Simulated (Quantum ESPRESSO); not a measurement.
# ZnO (zincite): band edges against volume, part 2 of 3

How do the gap and the masses of ZnO (zincite) follow its volume? The cell was relaxed beforehand at this level; its volume lies 3.4 % over that of the starting entry.

Quantum ESPRESSO 7.5; DFT PBE, scalar-relativistic, plane waves, PseudoDojo norm-conserving pseudopotentials, table sr-pbe-0.4.1-standard.

So far, gap (eV): step 4 (band edges, V/V0 = 1) 0.812; step 6 (cell volume -2.0 %) 0.847; step 8 (cell volume +2.0 %) 0.778.

## (9) Cell, V/V0 = 0.96

The cell differs from the one that the last finished run ended in (a 3.302 → 3.238 Å, b 3.302 → 3.238 Å, c 5.318 → 5.207 Å).

relax.in reads:

```
 &control
    calculation='vc-relax',
    prefix='x',
    outdir='./tmp',
    pseudo_dir='./pseudo',
    tprnfor=.true.,
    tstress=.true.,
    forc_conv_thr=1.5d-04,
    etot_conv_thr=1.0d-06,
    nstep=40,
 /
 &system
    ibrav=0,
    nat=4,
    ntyp=2,
    ecutwfc=84.0,
    occupations='smearing',
    smearing='gaussian',
    degauss=0.001,
 /
 &electrons
    conv_thr=1.0d-10,
    mixing_beta=0.7,
    electron_maxstep=100,
 /
 &ions
 /
 &cell
    press_conv_thr=0.1,
    cell_dofree='shape',
 /
ATOMIC_SPECIES
 Zn     65.3800  Zn.upf
 O      15.9990  O.upf
CELL_PARAMETERS angstrom
     3.237553997    0.000000000    0.000000000
    -1.618776999    2.803804008    0.000000000
     0.000000000    0.000000000    5.206785297
ATOMIC_POSITIONS crystal
 Zn     0.333333333   0.666666667   0.499441738
 Zn     0.666666667   0.333333333  -0.000558262
 O      0.666666667   0.333333333   0.379568262
 O      0.333333333   0.666666667   0.879568262
K_POINTS automatic
 9 9 4 0 0 0
```

The run is started by

```
$ OMP_NUM_THREADS=1 mpirun -n 4 pw.x -nk 4 -in relax.in > relax.out
```

Output:

```text
[banner, memory and clock lines left out]
Program PWSCF v.7.5

     Message from routine setup:
     using ibrav=0 with symmetry is DISCOURAGED, use correct ibrav instead

     G-vector sticks info

     bravais-lattice index     =            0
     lattice parameter (alat)  =       6.1181  a.u.
     unit-cell volume          =     318.9561 (a.u.)^3
     number of atoms/cell      =            4
     number of atomic types    =            2
[...]
Total force =     0.000000     Total SCF correction =     0.000000
     SCF correction compared to forces is large: reduce conv_thr to get better values

     Computing stress (Cartesian axis) and pressure

          total   stress  (Ry/bohr**3)                   (kbar)     P=       60.49
[...]
0.00000000   0.00041122   0.00000000            0.00       60.49        0.00
  -0.00000000  -0.00000000   0.00041116           -0.00       -0.00       60.48

     XML data file, charge density, pseudopotentials, collected wavefunctions
[key lines of the parts left out:]
!    total energy              =    -902.41683953 Ry
the Fermi energy is    10.3542 ev
convergence has been achieved in  13 iterations
```

Elapsed: 2.2 min, on 4 MPI ranks of Arm Neoverse V1, shared host; peak memory 0.18 GiB; 8.8 min of CPU time.

The steps of the relaxation:

| step | energy less that of the first step (eV) | largest force (eV/Å) | volume (Å³) |
| --- | --- | --- | --- |
| 1 | 0.0000 | 0.0002 | 47.26 |
| 2 | 0.0000 | 0.0050 | 47.26 |
| 3 | 0.0000 | 0.0086 | 47.26 |
| 4 | -0.0001 | 0.0112 | 47.26 |
| 5 | -0.0001 | 0.0098 | 47.26 |
| 6 | -0.0001 | 0.0047 | 47.26 |
| 7 | -0.0001 | 0.0009 | 47.26 |
| 8 | -0.0001 | 0.0000 | 47.26 |
| 9 | -0.0001 | 0.0000 | 47.26 |

| conventional cell, symmetrised | before | after | change |
| --- | --- | --- | --- |
| a (Å) | 3.238 | 3.241 | +0.1 % |
| b (Å) | 3.238 | 3.241 | +0.1 % |
| c (Å) | 5.207 | 5.195 | -0.2 % |
| volume (Å³/atom) | 11.82 | 11.82 | -0.0 % |

The pressure is 6.05 GPa.

The cell shrank by 0.0 % in volume.

## (10) Band edges, V/V0 = 0.96

bands.in reads:

```
 &control
  verbosity = 'high'
    calculation='bands',
    prefix='x',
    outdir='./tmp',
    pseudo_dir='./pseudo',
 /
 &system
  nbnd = 36
    ibrav=0,
    nat=4,
    ntyp=2,
    ecutwfc=84.0,
    occupations='smearing',
    smearing='gaussian',
    degauss=0.001,
 /
 &electrons
  diago_full_acc = .true.
  diago_thr_init = 1.0d-9
    conv_thr=1.0d-10,
    mixing_beta=0.7,
    electron_maxstep=100,
 /
  ATOMIC_SPECIES
 Zn     65.3800  Zn.upf
 O      15.9990  O.upf
CELL_PARAMETERS angstrom
     3.241072995    0.000000000    0.000000000
    -1.620536498    2.806851549    0.000000000
     0.000000000    0.000000000    5.195484892
ATOMIC_POSITIONS crystal
 Zn     0.333333333   0.666666667   0.499007004
 Zn     0.666666667   0.333333333  -0.000992996
 O      0.666666667   0.333333333   0.380002996
 O      0.333333333   0.666666667   0.880002996
K_POINTS crystal
 106
   0.000000000  0.000000000  0.000000000 1
   0.004126662 -0.002063331  0.000000000 1
   0.000000000  0.003573794  0.000000000 1
   0.000000000  0.000000000  0.006615097 1
   0.002917991  0.001068059  0.000000000 1
   0.002917991 -0.003986050  0.000000000 1
   0.002917991 -0.001458995  0.004677580 1
   0.002917991 -0.001458995 -0.004677580 1
      [... 98 more points cut here ...]
```

The run is started by

```
$ OMP_NUM_THREADS=1 mpirun -n 4 pw.x -nk 4 -in bands.in > bands.out
```

Output:

```text
[banner, memory and clock lines left out]
Program PWSCF v.7.5

     Atomic positions and unit cell read from directory:
     ./tmp/x.save/
     Atomic positions from file used, from input discarded

     Message from routine setup:
     using ibrav=0 with symmetry is DISCOURAGED, use correct ibrav instead

     G-vector sticks info

     bravais-lattice index     =            0
     lattice parameter (alat)  =       6.1181  a.u.
     unit-cell volume          =     318.9561 (a.u.)^3
     number of atoms/cell      =            4
     number of atomic types    =            2
[...]
24.0540  24.0553  26.4202  28.0816

          k = 0.0000 0.0000 0.0041 (  4127 PWs)   bands (ev):

  -113.6434-113.6433 -67.8364 -67.8331 -67.8307 -67.8307 -67.8302 -67.8302
[...]
24.0548  24.0548  26.4209  28.0837

     [... levels at further points cut ...]
          k = 0.0089-0.0089-0.0089 (  4127 PWs)   bands (ev):

  -113.6434-113.6433 -67.8364 -67.8331 -67.8308 -67.8307 -67.8302 -67.8302
[...]
5.2323   5.2325   5.4468   5.4473   5.7457   9.0151   9.0180   9.7188
     9.7996   9.8108  10.7153  15.1249  18.1219  22.7637  22.7817  24.0188
    24.0432  24.0556  26.4251  28.0705

     XML data file, pseudopotentials, collected wavefunctions
```

Wall time 32 s (4 MPI ranks); peak memory 0.18 GiB.

Principal masses from central differences at 0.008 and 0.03 1/Å; none where several bands meet, where no mass tensor could be fitted or where the gap at the point is too small for a parabola; 0.04 and 0.08 1/Å away from Γ, extrapolated to zero step, since the plane-wave count jumps with k. Band extrema:

| band | point | k1 | k2 | k3 | valleys in the zone | degeneracy | E - E_VBM (eV) | direct gap there (eV) | m1 (m_e) | m2 (m_e) | m3 (m_e) | DOS mass of one valley (m_e) | conductivity mass (m_e) | non-parabolicity (1/eV) |
| --- | --- | --- | --- | --- | --- | --- | --- | --- | --- | --- | --- | --- | --- | --- |
| conduction | Γ | 0 | 0 | 0 | 1 | 1 | 0.8817 | 0.8817 | 0.155 | 0.155 | 0.157 | 0.156 | 0.156 | - |
| valence | Γ | 0 | 0 | 0 | 1 | 2 | 0 | 0.8817 | - | - | - | - | - | - |

The gap is 0.882 eV, +70 meV against the first member of the series.

## (11) Cell, V/V0 = 1.04

The cell differs from the one that the last finished run ended in (a 3.241 → 3.325 Å, b 3.241 → 3.325 Å, c 5.195 → 5.348 Å).

relax.in, as its differences from that of step 9:

```diff
@@ -35,5 +35,5 @@
 CELL_PARAMETERS angstrom
-     3.237553997    0.000000000    0.000000000
-    -1.618776999    2.803804008    0.000000000
-     0.000000000    0.000000000    5.206785297
+     3.325097537    0.000000000    0.000000000
+    -1.662548769    2.879618937    0.000000000
+     0.000000000    0.000000000    5.347576899
 ATOMIC_POSITIONS crystal
```

The run is started by

```
$ OMP_NUM_THREADS=1 mpirun -n 4 pw.x -nk 4 -in relax.in > relax.out
```

Output:

```text
[banner, memory and clock lines left out]
Program PWSCF v.7.5

     Message from routine setup:
     using ibrav=0 with symmetry is DISCOURAGED, use correct ibrav instead

     G-vector sticks info

     bravais-lattice index     =            0
     lattice parameter (alat)  =       6.2835  a.u.
     unit-cell volume          =     345.5358 (a.u.)^3
     number of atoms/cell      =            4
     number of atomic types    =            2
[...]
atom    4 type  2   force =     0.00000000    0.00000000   -0.00001708

     Total force =     0.000034     Total SCF correction =     0.000000

     Computing stress (Cartesian axis) and pressure

          total   stress  (Ry/bohr**3)                   (kbar)     P=      -47.97
[...]
-0.00000000  -0.00032582   0.00000000           -0.00      -47.93        0.00
   0.00000000   0.00000000  -0.00032658            0.00        0.00      -48.04

     XML data file, charge density, pseudopotentials, collected wavefunctions
[key lines of the parts left out:]
!    total energy              =    -902.41732190 Ry
the Fermi energy is     8.6714 ev
convergence has been achieved in  13 iterations
```

Wall time 2.2 min (4 MPI ranks); peak memory 0.18 GiB; 8.7 min of CPU time.

The pressure is -4.80 GPa.

## (12) Band edges, V/V0 = 1.04

bands.in reads:

```
 &control
  verbosity = 'high'
    calculation='bands',
    prefix='x',
    outdir='./tmp',
    pseudo_dir='./pseudo',
 /
 &system
  nbnd = 36
    ibrav=0,
    nat=4,
    ntyp=2,
    ecutwfc=84.0,
    occupations='smearing',
    smearing='gaussian',
    degauss=0.001,
 /
 &electrons
  diago_full_acc = .true.
  diago_thr_init = 1.0d-9
    conv_thr=1.0d-10,
    mixing_beta=0.7,
    electron_maxstep=100,
 /
  ATOMIC_SPECIES
 Zn     65.3800  Zn.upf
 O      15.9990  O.upf
CELL_PARAMETERS angstrom
     3.322189137    0.000000000    0.000000000
    -1.661094569    2.877100189    0.000000000
     0.000000000    0.000000000    5.356944035
ATOMIC_POSITIONS crystal
 Zn     0.333333333   0.666666667   0.499699988
 Zn     0.666666667   0.333333333  -0.000300012
 O      0.666666667   0.333333333   0.379310012
 O      0.333333333   0.666666667   0.879310012
K_POINTS crystal
 106
   0.000000000  0.000000000  0.000000000 1
   0.004229943 -0.002114971  0.000000000 1
   0.000000000  0.003663238  0.000000000 1
   0.000000000  0.000000000  0.006820673 1
   0.002991021  0.001094790  0.000000000 1
   0.002991021 -0.004085811  0.000000000 1
   0.002991021 -0.001495511  0.004822944 1
   0.002991021 -0.001495511 -0.004822944 1
      [... 98 more points cut here ...]
```

The run is started by

```
$ OMP_NUM_THREADS=1 mpirun -n 4 pw.x -nk 4 -in bands.in > bands.out
```

Output:

```text
[banner, memory and clock lines left out]
Program PWSCF v.7.5

     Atomic positions and unit cell read from directory:
     ./tmp/x.save/
     Atomic positions from file used, from input discarded

     Message from routine setup:
     using ibrav=0 with symmetry is DISCOURAGED, use correct ibrav instead

     G-vector sticks info

     bravais-lattice index     =            0
     lattice parameter (alat)  =       6.2835  a.u.
     unit-cell volume          =     345.5358 (a.u.)^3
     number of atoms/cell      =            4
     number of atomic types    =            2
[...]
22.1981  22.1994  24.6963  26.2467

          k =-0.0000-0.0000 0.0042 (  4487 PWs)   bands (ev):

  -114.9300-114.9299 -69.1107 -69.1087 -69.1070 -69.1070 -69.1066 -69.1066
[...]
22.1989  22.1989  24.6969  26.2486

     [... levels at further points cut ...]
          k = 0.0092-0.0092-0.0092 (  4489 PWs)   bands (ev):

  -114.9300-114.9299 -69.1107 -69.1087 -69.1070 -69.1070 -69.1066 -69.1066
[...]
4.0026   4.0028   4.1778   4.1785   4.4634   7.7635   7.7665   8.3956
     8.4560   8.4685   9.2386  13.4880  16.4582  21.0477  21.0650  22.0603
    22.1872  22.1995  24.7001  26.2371

     XML data file, pseudopotentials, collected wavefunctions
```

Elapsed: 37 s, on 4 MPI ranks; peak memory 0.18 GiB.

Principal masses from central differences at 0.008 and 0.03 1/Å; none where several bands meet, where no mass tensor could be fitted or where the gap at the point is too small for a parabola; 0.04 and 0.08 1/Å away from Γ, extrapolated to zero step, since the plane-wave count jumps with k. Band extrema:

| band | point | k1 | k2 | k3 | valleys in the zone | degeneracy | E - E_VBM (eV) | direct gap there (eV) | m1 (m_e) | m2 (m_e) | m3 (m_e) | DOS mass of one valley (m_e) | conductivity mass (m_e) | non-parabolicity (1/eV) |
| --- | --- | --- | --- | --- | --- | --- | --- | --- | --- | --- | --- | --- | --- | --- |
| conduction | Γ | 0 | 0 | 0 | 1 | 1 | 0.7441 | 0.7441 | 0.134 | 0.134 | 0.134 | 0.134 | 0.134 | - |
| valence | Γ | 0 | 0 | 0 | 1 | 2 | 0 | 0.7441 | - | - | - | - | - | - |

The gap is 0.744 eV, -68 meV against the first member of the series.

## (13) Cell, V/V0 = 0.94

The cell differs from the one that the last finished run ended in (a 3.322 → 3.215 Å, b 3.322 → 3.215 Å, c 5.357 → 5.170 Å).

relax.in, as its differences from that of step 11:

```diff
@@ -35,5 +35,5 @@
 CELL_PARAMETERS angstrom
-     3.325097537    0.000000000    0.000000000
-    -1.662548769    2.879618937    0.000000000
-     0.000000000    0.000000000    5.347576899
+     3.214913019    0.000000000    0.000000000
+    -1.607456509    2.784196345    0.000000000
+     0.000000000    0.000000000    5.170373019
 ATOMIC_POSITIONS crystal
```

The run is started by

```
$ OMP_NUM_THREADS=1 mpirun -n 4 pw.x -nk 4 -in relax.in > relax.out
```

Output:

```text
[banner, memory and clock lines left out]
Program PWSCF v.7.5

     Message from routine setup:
     using ibrav=0 with symmetry is DISCOURAGED, use correct ibrav instead

     G-vector sticks info

     bravais-lattice index     =            0
     lattice parameter (alat)  =       6.0753  a.u.
     unit-cell volume          =     312.3112 (a.u.)^3
     number of atoms/cell      =            4
     number of atomic types    =            2
[...]
Total force =     0.000001     Total SCF correction =     0.000000
     SCF correction compared to forces is large: reduce conv_thr to get better values

     Computing stress (Cartesian axis) and pressure

          total   stress  (Ry/bohr**3)                   (kbar)     P=       95.48
[...]
-0.00000000   0.00064912   0.00000000           -0.00       95.49        0.00
  -0.00000000  -0.00000000   0.00064901           -0.00       -0.00       95.47

     XML data file, charge density, pseudopotentials, collected wavefunctions
[key lines of the parts left out:]
!    total energy              =    -902.41331550 Ry
the Fermi energy is    10.8113 ev
convergence has been achieved in  13 iterations
```

Run time: 2.1 min. Hardware: 4 MPI ranks; peak memory 0.19 GiB; 8.4 min of CPU time.

The pressure is 9.55 GPa.

## (14) Band edges, V/V0 = 0.94

bands.in reads:

```
 &control
  verbosity = 'high'
    calculation='bands',
    prefix='x',
    outdir='./tmp',
    pseudo_dir='./pseudo',
 /
 &system
  nbnd = 36
    ibrav=0,
    nat=4,
    ntyp=2,
    ecutwfc=84.0,
    occupations='smearing',
    smearing='gaussian',
    degauss=0.001,
 /
 &electrons
  diago_full_acc = .true.
  diago_thr_init = 1.0d-9
    conv_thr=1.0d-10,
    mixing_beta=0.7,
    electron_maxstep=100,
 /
  ATOMIC_SPECIES
 Zn     65.3800  Zn.upf
 O      15.9990  O.upf
CELL_PARAMETERS angstrom
     3.220379927    0.000000000    0.000000000
    -1.610189963    2.788930826    0.000000000
     0.000000000    0.000000000    5.152833498
ATOMIC_POSITIONS crystal
 Zn     0.333333333   0.666666667   0.498735673
 Zn     0.666666667   0.333333333  -0.001264327
 O      0.666666667   0.333333333   0.380274327
 O      0.333333333   0.666666667   0.880274327
K_POINTS crystal
 106
   0.000000000  0.000000000  0.000000000 1
   0.004100315 -0.002050158  0.000000000 1
   0.000000000  0.003550977  0.000000000 1
   0.000000000  0.000000000  0.006560791 1
   0.002899361  0.001061240  0.000000000 1
   0.002899361 -0.003960600  0.000000000 1
   0.002899361 -0.001449680  0.004639180 1
   0.002899361 -0.001449680 -0.004639180 1
      [... 98 more points cut here ...]
```

The run is started by

```
$ OMP_NUM_THREADS=1 mpirun -n 4 pw.x -nk 4 -in bands.in > bands.out
```

Output:

```text
[banner, memory and clock lines left out]
Program PWSCF v.7.5

     Atomic positions and unit cell read from directory:
     ./tmp/x.save/
     Atomic positions from file used, from input discarded

     Message from routine setup:
     using ibrav=0 with symmetry is DISCOURAGED, use correct ibrav instead

     G-vector sticks info

     bravais-lattice index     =            0
     lattice parameter (alat)  =       6.0753  a.u.
     unit-cell volume          =     312.3112 (a.u.)^3
     number of atoms/cell      =            4
     number of atomic types    =            2
[...]
24.5610  24.5668  26.8942  28.5852

          k = 0.0000 0.0000 0.0041 (  4031 PWs)   bands (ev):

  -113.2923-113.2921 -67.4890 -67.4853 -67.4826 -67.4826 -67.4820 -67.4820
[...]
24.5605  24.5645  26.8950  28.5873

     [... levels at further points cut ...]
          k = 0.0089-0.0089-0.0089 (  4031 PWs)   bands (ev):

  -113.2923-113.2921 -67.4890 -67.4853 -67.4826 -67.4826 -67.4820 -67.4820
[...]
5.5669   5.5671   5.7930   5.7935   6.1008   9.3656   9.3685  10.0856
    10.1744  10.1853  11.1249  15.5734  18.5829  23.2308  23.2489  24.5486
    24.5594  24.5626  26.8994  28.5736

     XML data file, pseudopotentials, collected wavefunctions
```

It took 30 s on 4 MPI ranks; peak memory 0.19 GiB.

Principal masses from central differences at 0.008 and 0.03 1/Å; none where several bands meet, where no mass tensor could be fitted or where the gap at the point is too small for a parabola; 0.04 and 0.08 1/Å away from Γ, extrapolated to zero step, since the plane-wave count jumps with k. Band extrema:

| band | point | k1 | k2 | k3 | valleys in the zone | degeneracy | E - E_VBM (eV) | direct gap there (eV) | m1 (m_e) | m2 (m_e) | m3 (m_e) | DOS mass of one valley (m_e) | conductivity mass (m_e) | non-parabolicity (1/eV) |
| --- | --- | --- | --- | --- | --- | --- | --- | --- | --- | --- | --- | --- | --- | --- |
| conduction | Γ | 0 | 0 | 0 | 1 | 1 | 0.9175 | 0.9175 | 0.161 | 0.161 | 0.163 | 0.162 | 0.162 | - |
| valence | Γ | 0 | 0 | 0 | 1 | 2 | 0 | 0.9175 | - | - | - | - | - | - |

The gap is 0.917 eV, +106 meV against the first member of the series.

## (15) Cell, V/V0 = 1.06

The cell differs from the one that the last finished run ended in (a 3.220 → 3.346 Å, b 3.220 → 3.346 Å, c 5.153 → 5.382 Å).

relax.in, as its differences from that of step 13:

```diff
@@ -35,5 +35,5 @@
 CELL_PARAMETERS angstrom
-     3.214913019    0.000000000    0.000000000
-    -1.607456509    2.784196345    0.000000000
-     0.000000000    0.000000000    5.170373019
+     3.346277073    0.000000000    0.000000000
+    -1.673138537    2.897960954    0.000000000
+     0.000000000    0.000000000    5.381638817
 ATOMIC_POSITIONS crystal
```

The run is started by

```
$ OMP_NUM_THREADS=1 mpirun -n 4 pw.x -nk 4 -in relax.in > relax.out
```

Output:

```text
[banner, memory and clock lines left out]
Program PWSCF v.7.5

     Message from routine setup:
     using ibrav=0 with symmetry is DISCOURAGED, use correct ibrav instead

     G-vector sticks info

     bravais-lattice index     =            0
     lattice parameter (alat)  =       6.3235  a.u.
     unit-cell volume          =     352.1807 (a.u.)^3
     number of atoms/cell      =            4
     number of atomic types    =            2
[...]
atom    4 type  2   force =    -0.00000000   -0.00000000   -0.00001519

     Total force =     0.000030     Total SCF correction =     0.000001

     Computing stress (Cartesian axis) and pressure

          total   stress  (Ry/bohr**3)                   (kbar)     P=      -68.35
[...]
-0.00000000  -0.00046441  -0.00000000           -0.00      -68.32       -0.00
  -0.00000000  -0.00000000  -0.00046515           -0.00       -0.00      -68.43

     XML data file, charge density, pseudopotentials, collected wavefunctions
[key lines of the parts left out:]
!    total energy              =    -902.41469950 Ry
the Fermi energy is     8.2827 ev
convergence has been achieved in  12 iterations
```

The job ended after 2.2 min (4 MPI ranks; peak memory 0.19 GiB; 8.6 min of CPU time).

The pressure is -6.84 GPa.

(Part 2 of 3 ends here.)

[Launcher and loader lines and one remark on files are left out of these logs.]

[Logs are printed without paths, hosts, clocks, repeated set-up lines and the standing remarks that a program may print on its own settings, such as how far it seeks lower states.]

[Hosts, paths, dates, database ids (printed as entryN), source tags and the programs' standing remarks are cut or masked in the printed files.]
